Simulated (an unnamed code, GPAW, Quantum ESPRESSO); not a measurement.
# Bands by layer and vacuum level of monolayer T-TaSe2, part 7 of 8

Aim: the bands that angle-resolved photoemission would see on monolayer T-TaSe2, and the vacuum level. The plain 1×1 cell leaves out the charge-density wave that the real sheet forms. Spin–orbit coupling is left out of the bands unless a step names it.

unnamed code, Quantum ESPRESSO 7.5 and GPAW 26.7.0; DFT, LDA, plane-wave PAW, default files, scalar-relativistic (the session's first sound run).

So far, work function, upper face (eV): 4.92 in steps 3, 4 and 6.

## (9) The same cell in GPAW

This step: DFT, LDA, PAW datasets of GPAW, plane waves, scalar-relativistic (GPAW 26.7.0).

GPAW, with its own PAW datasets and plane waves, is a further check on the main run's cell.

run.py reads:

```python
import json
import numpy as np
from ase import Atoms
from ase.parallel import paropen
from gpaw import GPAW, PW, FermiDirac, Mixer, MixerDif, setup_paths

atoms = Atoms(['Se', 'Ta', 'Se'],
              cell=[[3.360697, -0.0, -0.0], [-1.680349, 2.910449, -0.0], [-0.0, -0.0, 18.255018]],
              scaled_positions=[[0.333333, 0.666667, 0.590967], [0.0, 0.0, 0.5], [0.666667, 0.333333, 0.409033]],
              pbc=(True, True, True),
              magmoms=[0.0, -0.6, 0.0])
params = dict(mode=PW(420),
              xc='LDA',
              kpts={'size': (12, 12, 1), 'gamma': True},
              occupations=FermiDirac(0.05),
              nbands=-8,
              maxiter=200,
              txt='gs.txt',
              mixer=MixerDif(0.05, 8, 80))
atoms.calc = calc = GPAW(**params)
atoms.get_potential_energy()
ef = calc.get_fermi_level()
nk, ns = len(calc.get_ibz_k_points()), calc.get_number_of_spins()
out = dict(free=atoms.get_potential_energy(force_consistent=True), ef=ef, nel=calc.get_number_of_electrons(), cell=atoms.cell[:], frac=atoms.get_scaled_positions(wrap=False),
           eig=[[calc.get_eigenvalues(k, s) for k in range(nk)] for s in range(ns)], forces=atoms.get_forces(apply_constraint=False), moments=atoms.get_magnetic_moments())
out['v'] = calc.get_electrostatic_potential().mean(axis=(0, 1))
out['site_potential'] = calc.get_atomic_electrostatic_potentials()
dos = calc.dos(shift_fermi_level=False)
e = ef + np.arange(-30, 12, 0.05)
out['e'], out['dos'] = e - ef, dos.raw_dos(e, width=0.15)
kpts = [[0.333333, 0.333333, 0.0], [0.316667, 0.316667, 0.0], [0.3, 0.3, 0.0], [0.283333, 0.283333, 0.0], ..., [0.35, 0.3, 0.0]]  # list cut here
bands = calc.fixed_density(kpts=kpts, symmetry='off', txt='bands.txt', convergence={'bands': -2})
out['band_e'] = [[bands.get_eigenvalues(k, s) for k in range(len(kpts))] for s in range(ns)]
bands.write('bands.gpw', mode='all')
with paropen('out.json', 'w') as f:
    json.dump(out, f, default=lambda a: a.tolist())
```

Started as:

```console
OMP_NUM_THREADS=1 mpirun -n 4 gpaw python run.py > run.log
```

Numbers of over 12 decimals in the logs are rounded to 6 here.

The log of the run:

```text
__  _  _
 | _ |_)|_||  |
 |__||  | ||/\| - 26.7.0

units:  Angstrom and eV
cores:  4
OpenMP: True

Versions:

Paths:

Git-hashes:

OMP_NUM_THREADS: 1

Environment variables:
  GPAW_CPUPY:          False
  GPAW_DEBUG:          False
  GPAW_MPI_BACKEND:    cgpaw
  GPAW_MPI_OPTIONS:    None
  GPAW_NO_C_EXTENSION: False
  GPAW_NO_GPU_MPI:     False
  GPAW_TRACE:          False
  GPAW_USE_GPUS:       False

Input parameters:
  mode=PW(ecut=420.0),
  kpts=MonkhorstPack(size=(12, 12, 1), gamma=True),
  maxiter=200,
  mixer=Pulay(name='pulay', nmaxold=8, beta=0.05, weight=80, sigma=0.015, g_ss=None),
  nbands=-8,
  occupations=Occupations(name='fermi-dirac', width=0.05, fixmagmom=False),
  xc=XC(name='LDA')

Diagonalizing LCAO Hamiltonian
Converting LCAO to pw mode

         Se

       Ta

            Se

Atoms  # Å, Bohr magnetons
|   | symbol |         x |        y |         z |    initial magnetic moments |
|---|--------|-----------|----------|-----------|-----------------------------|
| 0 |     Se | -0.000002 | 1.940300 | 10.788113 | ( 0.0000,  0.0000,  0.0000) |
| 1 |     Ta |  0.000000 | 0.000000 |  9.127509 | ( 0.0000,  0.0000, -0.6000) |
| 2 |     Se |  1.680350 | 0.970149 |  7.466905 | ( 0.0000,  0.0000,  0.0000) |

Unit cell  # Å
| periodic |         x |         y |         z |   lengths |     angles |
|----------|-----------|-----------|-----------|-----------|------------|
|      yes |  3.360697 | -0.000000 | -0.000000 |  3.360697 |  90.000000 |
|      yes | -1.680349 |  2.910449 | -0.000000 |  3.360697 |  90.000000 |
|      yes | -0.000000 | -0.000000 | 18.255018 | 18.255018 | 120.000007 |

Number of symmetries: 2
Symmetry operations  # r_c * U_cc + t_c -> r_c
|   | kind |            matrix            |
|---|------|------------------------------|
| 0 |  E   |  1, 0, 0,  0, 1, 0,  0, 0, 1 |
| 1 |  i   | -1, 0, 0,  0,-1, 0,  0, 0,-1 |

BZ-sampling:
  Number of BZ points: 144
  Number of IBZ points: 74

  Monkhorst-Pack size: [12, 12, 1]
  Monkhorst-Pack shift: [0.041667, 0.041667, 0.0]

K-points  # in reciprocal-cell coordinates
|     |                                coordinates |     weight |
|-----|--------------------------------------------|------------|
|   0 | ( -0.00000000,  -0.00000000,   0.00000000) | 0.00694444 |
|   1 | ( -0.00000000,   0.08333333,   0.00000000) | 0.01388889 |
|   2 | ( -0.00000000,   0.16666667,   0.00000000) | 0.01388889 |
|   3 | ( -0.00000000,   0.25000000,   0.00000000) | 0.01388889 |
|   4 | ( -0.00000000,   0.33333333,   0.00000000) | 0.01388889 |
|   5 | ( -0.00000000,   0.41666667,   0.00000000) | 0.01388889 |
|   6 | ( -0.00000000,   0.50000000,   0.00000000) | 0.00694444 |
|   7 | (  0.08333333,  -0.41666667,   0.00000000) | 0.01388889 |
|   8 | (  0.08333333,  -0.33333333,   0.00000000) | 0.01388889 |
|   9 | (  0.08333333,  -0.25000000,   0.00000000) | 0.01388889 |
| ... |                                            |            |
|  73 | (  0.50000000,   0.50000000,   0.00000000) | 0.00694444 |

Plane wave coefficients: 3529
Cutoff: 420.0 eV

Spin-components: 2 (collinear spins)
Bands:           21
Projectors:      16
Spin-degeneracy: 1
Datatype:        complex128

  Storage: CPU
  Wave functions: 175_490_112 bytes (43_872_528 per core)
  Projectors: 96_101_728 bytes (24_025_432 per core)

Parallelization:
  kpt:    4
  domain: 1
  band:   1

Density:
  Valence electrons: 25.0
  Components: 2
  Grid points: [16 16 90]
  Charge: 0.0  # |e|

Potential:
  Grid points: [16 16 90]

species:
  Se:
    name:    Selenium
    Z:       34.0
    valence: 6
    core:    28
    charge:  0.0  # [|e|]
    file:    Se.LDA.gz
    compensation charges:
      type: gauss
      rc: 0.27  # [Å]
      lmax: 2
    cutoffs:
      filter: 1.77  # [Å]
      core: 2.67  # [Å]
    projectors
    | kind |    occ | energy [eV] | rcut [Å] |
    |------|--------|-------------|----------|
    |   4s |  2.000 |     -17.472 |    0.847 |
    |   4p |  4.000 |      -6.656 |    1.005 |
    |    s |        |       9.739 |    0.847 |
    |    p |        |      20.555 |    1.005 |
    |    d |        |       0.000 |    0.847 |

    Using partial waves for Se as LCAO basis

  Ta:
    name:    Tantalum
    Z:       73.0
    valence: 13
    core:    60
    charge:  0.0  # [|e|]
    file:    Ta.LDA.gz
    compensation charges:
      type: gauss
      rc: 0.42  # [Å]
      lmax: 2
    cutoffs:
      filter: 2.36  # [Å]
      core: 3.45  # [Å]
    projectors
    | kind |    occ | energy [eV] | rcut [Å] |
    |------|--------|-------------|----------|
    |   5s |  2.000 |     -72.979 |    1.365 |
    |   6s |  2.000 |      -5.599 |    1.365 |
    |   5p |  6.000 |     -39.590 |    1.349 |
    |   6p |  0.000 |      -1.483 |    1.349 |
    |   5d |  3.000 |      -3.794 |    1.307 |
    |    d |        |      23.417 |    1.307 |

    Using partial waves for Ta as LCAO basis

Reference energy: -555956.666863  # eV

eigensolver:
  PPCG
  Converge bands: occupied
  niter=2

density mixing:
  Pulay-Mixer
  Linear mixing parameters: 0.05
  Old densities: 8
  Fourier metric: weight=80, sigma=0.015

occupation numbers:
  Fermi-Dirac:
    width: 0.0500  # eV

poisson solver:
  ecut: 3360.0  # eV

xc functional:
  name: None

convergence criteria:
- Maximum [total energy] change in last 3 cyles: 0.0005 eV / valence electron
- Maximum integral of absolute [dens]ity change: 0.0001 electrons / valence electron
- Maximum integral of absolute [eigenst]ate change: 4e-08 eV^2 / valence electron
maximum number of iterations: 200

SCF iterations
|iter     |      energy | eigst |  dens |  magmom |
|---------|-------------|-------|-------|---------|
|iter:   1|  -21.791548 | +0.05 |       |  -0.5990|
|iter:   2|  -21.753155 | -1.58 | -1.10 |  -0.5768|
|iter:   3|  -21.513546 | -1.51 | -1.13 |  -0.3646|
|iter:   4|  -21.511423 | -2.89 | -1.48 |  -0.3700|
|iter:   5|  -21.512144c| -2.94 | -1.48 |  -0.2552|
|iter:   6|  -21.510093c| -3.08 | -1.73 |  -0.1556|
|iter:   7|  -21.511262c| -3.89 | -2.12 |  -0.1215|
|iter:   8|  -21.511802c| -4.10 | -2.25 |  -0.0663|
|iter:   9|  -21.511865c| -4.91 | -2.65 |  -0.0616|
|iter:  10|  -21.512105c| -5.19 | -2.67 |  -0.0355|
|iter:  11|  -21.512145c| -5.91 | -2.93 |  -0.0293|
|iter:  12|  -21.512230c| -5.51 | -3.01 |  -0.0044|
|iter:  13|  -21.512232c| -6.59 | -3.75 |  -0.0016|
|iter:  14|  -21.512233c| -7.17 | -3.97 |  -0.0006|
|iter:  15|  -21.512233c| -7.56c| -4.42c|  -0.0003|

Converged in 15 steps
Energy contributions relative to reference atoms: (reference = -555956.666863)

Energy contributions:
  Kinetic:          32.827606
  Coulomb:         -31.993908
  Zero:             -0.380093
  External:          0.000000
  Xc:              -21.959045
  Entropy:          -0.013585
  Spinorbit:         0.000000
  ----------------------------
  Free energy:     -21.519025
  Extrapolated:    -21.512233

dipole moment: (-6.040341, -10.462181, 0.000125)  # |e|*Ang

Total magnetic moment: (0.000000, 0.000000, -0.000287)

Local magnetic moments
|        x |        y |         z |
|----------|----------|-----------|
| 0.000000 | 0.000000 | -0.000029 |  # Se   0
| 0.000000 | 0.000000 | -0.000049 |  # Ta   1
| 0.000000 | 0.000000 | -0.000029 |  # Se   2

Fermi level: -0.329
Eigenvalues  # (at kpt = [-0.000, -0.000, 0.000])
| band index |      eig [eV] | occ [0-1] |      eig [eV] | occ [0-1] |
|------------|---------------|-----------|---------------|-----------|
|          0 |       -68.601 |     1.000 |       -68.601 |     1.000 |
|        ... |               |           |               |           |
|          3 |       -35.268 |     1.000 |       -35.268 |     1.000 |
|          4 |       -15.259 |     1.000 |       -15.259 |     1.000 |
|          5 |       -14.060 |     1.000 |       -14.060 |     1.000 |
|          6 |        -6.608 |     1.000 |        -6.608 |     1.000 |
|          7 |        -3.253 |     1.000 |        -3.253 |     1.000 |
|          8 |        -3.253 |     1.000 |        -3.253 |     1.000 |
|          9 |        -2.974 |     1.000 |        -2.974 |     1.000 |
|         10 |        -0.359 |     0.645 |        -0.360 |     0.647 |
|         11 |        -0.012 |     0.002 |        -0.012 |     0.002 |
|         12 |        -0.012 |     0.002 |        -0.012 |     0.002 |
|         13 |         0.022 |     0.001 |         0.022 |     0.001 |
|         14 |         0.022 |     0.001 |         0.022 |     0.001 |
|         15 |         3.771 |     0.000 |         3.771 |     0.000 |
|         16 |         4.012 |     0.000 |         4.012 |     0.000 |
|         17 |         4.012 |     0.000 |         4.012 |     0.000 |
|         18 |         4.245 |     0.000 |         4.245 |     0.000 |
|        ... |               |           |               |           |
|         20 |         5.519 |     0.000 |         5.519 |     0.000 |

No gap
No difference between direct/indirect transitions

Forces  # eV/Ang
|        x |        y |        z |
|----------|----------|----------|
|  0.00001 | -0.00001 |  0.10556 |  # Se   0
|  0.00000 |  0.00000 |  0.00000 |  # Ta   1
| -0.00001 |  0.00001 | -0.10556 |  # Se   2

```

This step gave:

```yaml
free_energy: -21.52 eV
fermi_energy: -0.3294 eV
work_function_upper_face: 4.928 eV
work_function_lower_face: 4.928 eV
dos_at_the_fermi_level: 1.587 states/eV/cell
```

A(k,E), total, spin up over k along the path and E. Zero: Fermi level.

Values in eV⁻¹, 12 rows by 16 columns, each cell a mean:
```
0.20 1.41 1.51 1.01 1.10 0.58 0.03 0.29 0.87 0.88 0.31 0.44 1.08 0.99 0.80 0.15
0.84 0.51 0.43 0.89 0.35 0.13 0.07 0.10 0.26 0.73 1.43 1.44 0.81 0.98 1.59 0.99
1.94 1.53 0.78 0.69 1.54 1.45 0.39 0.94 1.61 1.25 0.48 0.11 0.07 0.09 0.25 1.72
0.16 0.41 1.17 1.30 1.00 1.33 3.41 2.13 0.71 0.22 0.11 0.08 0.07 0.22 0.83 0.23
0.06 0.07 0.11 0.21 0.44 1.41 1.10 1.61 1.29 1.08 0.84 0.49 0.51 0.79 0.15 0.06
0.07 0.09 0.27 0.90 1.27 1.07 0.21 0.50 1.33 1.42 1.24 1.51 1.48 0.40 0.10 0.07
0.30 0.77 1.03 1.56 1.85 1.43 1.75 1.55 1.63 1.33 1.41 1.13 1.08 1.58 0.92 0.33
2.52 2.23 1.93 0.90 0.81 1.03 1.10 1.18 0.66 0.86 0.66 1.10 1.08 1.26 2.14 2.50
0.89 1.17 1.24 1.63 0.92 0.31 0.10 0.14 0.70 1.22 1.50 1.09 1.23 1.19 1.16 0.91
2.09 1.55 1.48 0.97 0.83 0.24 0.11 0.14 0.54 0.98 1.18 0.82 0.67 0.68 0.90 2.02
0.19 0.26 0.12 0.08 0.22 0.76 0.86 0.84 0.48 0.11 0.22 0.83 0.76 0.84 0.82 0.23
0.05 0.05 0.04 0.03 0.04 0.05 0.07 0.06 0.04 0.03 0.04 0.09 0.26 0.17 0.07 0.05
```
Columns: k along the path (Å⁻¹) from 0 to 2.95; rows upwards: E (eV) from -7.7 to 3.7.

Peaks of A(k,E) at the labelled points: for each region the eleven nearest the zero at most, each over 6 % of that point's highest, and the highest may be left out; weight and spread sum the levels within three half widths or 0.3 eV, so near peaks share levels. Peaks of the spectral function, the first 40 of 43 rows:

```csv
point,weight on,E (eV),A (1/eV),weight near the peak,rms spread of levels (eV)
K,total,-5.08,9.619,6,0.127
K,total,-3.38,11.99,6,0.041
K,total,1.54,9.624,6,0.12
K,top,-5.08,2.919,1.871,0.129
K,top,-3.4,3.794,1.923,0.043
K,top,1.54,1.816,0.933,0.081
K,middle,-5.08,1.136,0.606,0.102
K,middle,-3.36,2.201,1.036,0.012
K,middle,1.54,4.086,2.845,0.127
K,middle,1.76,3.598,2.845,0.127
Γ,total,-6.28,4.279,2,0
Γ,total,-2.92,9.508,6,0.132
Γ,total,0.34,17.36,10,0.147
Γ,top,-6.28,0.984,0.46,0
Γ,top,-2.9,1.847,1.364,0.14
Γ,top,-2.66,1.747,1.364,0.14
Γ,top,0.32,4.237,2.435,0.144
Γ,middle,-6.28,1.669,0.782,0
Γ,middle,-2.92,3.123,1.589,0.084
Γ,middle,0.34,4.065,2.265,0.145
M,total,-6.68,4.311,2,0
M,total,-4.92,4.505,2,0
M,total,-4.18,4.585,2,0
M,total,-3.2,4.658,2,0
M,total,-2.58,4.635,2,0
M,total,-1.24,8.495,4,0.013
M,total,2.7,4.64,2,0
M,total,3.16,4.648,2,0
M,top,-6.68,1.249,0.578,0
M,top,-4.92,1.703,0.77,0
M,top,-4.18,1.193,0.509,0
M,top,-3.2,1.255,0.534,0
M,top,-2.58,1.387,0.603,0
M,top,-1.22,2.499,1.174,0.013
M,top,3.16,0.659,0.306,0
M,middle,-6.68,0.631,0.293,0
M,middle,-4.92,0.284,0.103,0
M,middle,-4.18,1.317,0.604,0
M,middle,-3.2,0.643,0.264,0
M,middle,-2.58,0.806,0.35,0
```

From the Fermi level. Planar mean, electrostatic potential against z:

z (Å), planar mean, electrostatic potential (eV) and a bar from the least value:
```
      0.0        4.9 ##############################
      0.5        4.9 ##############################
      1.0        4.9 ##############################
      1.5        4.9 ##############################
      2.0        4.9 ##############################
      2.5        4.9 ##############################
      3.0        4.9 ##############################
      3.5        4.9 ##############################
      4.0        4.9 ##############################
      4.5        4.9 ##############################
      5.0        4.9 ##############################
      5.5        4.8 ##############################
      6.0        4.3 #############################
      6.5        2.1 ###########################
      7.0       -6.8 ################
      7.5      -19.6 
      8.0       -7.8 ###############
      8.5       -8.5 ##############
      9.0      -19.6 
      9.5      -14.5 ######
     10.0       -5.9 #################
     10.5      -14.0 #######
     11.0      -15.4 #####
     11.5       -1.1 #######################
     12.0        3.6 ############################
     12.5        4.6 ##############################
     13.0        4.9 ##############################
     13.5        4.9 ##############################
     14.0        4.9 ##############################
     14.5        4.9 ##############################
     15.0        4.9 ##############################
     15.5        4.9 ##############################
     16.0        4.9 ##############################
     16.5        4.9 ##############################
     17.0        4.9 ##############################
     17.5        4.9 ##############################
     18.0        4.9 ##############################
```

The DOS has structure finer than the step of the table below, so its rows give means over 0.5 eV, whole bins alone (the curve runs from -16.2 to 4.8 eV). Peaks (eV: height): -13.30: 3.99, -5.00: 4.66, -4.10: 3.14, -3.40: 3.66, -2.60: 3.54, -2.20: 3.19, 1.10: 2.55.

DOS against E, zero at the Fermi level; means over each step:

```csv
E (eV),DOS (states/eV/cell)
-15.5,1.5e-4
-15.0,0.179
-14.5,0.532
-14.0,0.807
-13.5,2.97
-13.0,3.05
-12.5,0.461
-12.0,0
-11.5,0
-11.0,0
-10.5,0
-10.0,0
-9.5,0
-9.0,0
-8.5,0
-8.0,0
-7.5,0
-7.0,0.0313
-6.5,0.665
-6.0,1.34
-5.5,1.38
-5.0,3.19
-4.5,1.75
-4.0,2.65
-3.5,3.07
-3.0,2.93
-2.5,2.80
-2.0,2.29
-1.5,0.976
-1.0,1.10
-0.5,1.13
0.0,1.53
0.5,0.818
1.0,1.94
1.5,1.58
2.0,1.43
2.5,1.80
3.0,2.03
3.5,2.18
4.0,2.00
4.5,2.56
```

Levels are drawn here with a half width of 0.15 eV, so heights of A(k,E) don't compare between steps with other widths.

(Continued in part 8 of 8.)

[Logs are printed without paths, hosts, clocks, repeated set-up lines and the standing remarks that a program may print on its own settings, such as how far it seeks lower states.]

[Hosts, paths, dates, database ids (printed as entryN), source tags and the programs' standing remarks are cut or masked in the printed files.]

[Maps of the electrostatic potential energy from the unnamed code leave out the sawtooth potential of an applied field or a dipole correction, so their vacuum need not be flat; work functions include it.]
